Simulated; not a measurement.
# Be (P6_3/mmc, 2 atoms in the cell): stress along the axis against strain, fitted and tested on a withheld row

System: Be (P6_3/mmc, 2 atoms in the cell), 2 Be in the cell. From the study “Be (P6_3/mmc, 2 atoms in the cell): modes against uniaxial strain along c”.

Method: DFT PBEsol, scalar-relativistic, plane waves, PAW; PAW set soft_1. Settings shared by all rows: cutoff 420 eV. The PAW files were made for PBE; the program adapts parts of them to the functional of the run, but their partial waves stay those of PBE, an approximation that was not tested in this session. Only the zone centre was solved, so an instability at another wavevector cannot show here.

Stress is positive in compression; energies are extrapolated to zero smearing, and E0 is that at rest; the edges not held and the atoms are relaxed in each cell; all runs use 24×24×12 k points and Methfessel-Paxton smearing of 0.2 eV.

Computed values, one withheld:

| strain (%) | stress along the axis (GPa) |
| --- | --- |
| -4 | 16.30 |
| -3 | 12.07 |
| -2 | 7.92 |
| -1 | 3.88 |
| 0 | 0.01 |
| 1 | -3.72 |
| 2 | -7.26 |
| 3 | ? |
| 4 | -13.77 |

**Question.** Fit the rows given and predict the stress along the axis at strain = 3 %.

**Law.** Hooke's law makes the stress proportional to the strain at first, and higher-order elasticity bends the line, so a cubic is fitted; stress is positive in compression. In symbols, σ = c0 + c1 x + c2 x² + c3 x³, x in %, with stress along the axis in GPa.

**Fit.** Least squares on 8 rows gives c0 = 0.0090271, c1 = -3.808, c2 = 0.078747 and c3 = 0.0030449.

| strain (%) | computed | fit | computed − fit |
| --- | --- | --- | --- |
| -4 | 16.30 | 16.306 | -0.006 |
| -3 | 12.07 | 12.060 | 0.010 |
| -2 | 7.92 | 7.916 | 0.004 |
| -1 | 3.88 | 3.893 | -0.013 |
| 0 | 0.01 | 0.009 | 0.001 |
| 1 | -3.72 | -3.717 | -0.003 |
| 2 | -7.26 | -7.268 | 0.008 |
| 4 | -13.77 | -13.768 | -0.002 |

The slope at zero strain gives a Young’s modulus of −100 c1 = 381 GPa along c.

**Prediction.** At strain = 3 % the law predicts -10.624 GPa. The computed value is -10.60 GPa, 0.024 above the prediction (0.2 % of it). The row lies between fitted rows, so this is an interpolation. The miss is 3.4 times the rms residual of the fit, 0.007.

Wall times in the study that this comes from, which may hold more runs than are used here (PBEsol, Be, 2 atoms, cutoff 420 eV), all on 4 threads of Arm Neoverse V1, shared host:

| run | k-mesh | runs | wall time |
| --- | --- | --- | --- |
| cell relaxation | 21×21×12 | 1 | 4.5 s |
| cell relaxation | 24×24×12 | 9 | 3.8 to 9.7 s each |
| DFPT phonons | 24×24×12 | 9 | 5.9 to 7 s each |

[Hosts, paths, dates, database ids (printed as entryN), source tags and the programs' standing remarks are cut or masked in the printed files.]
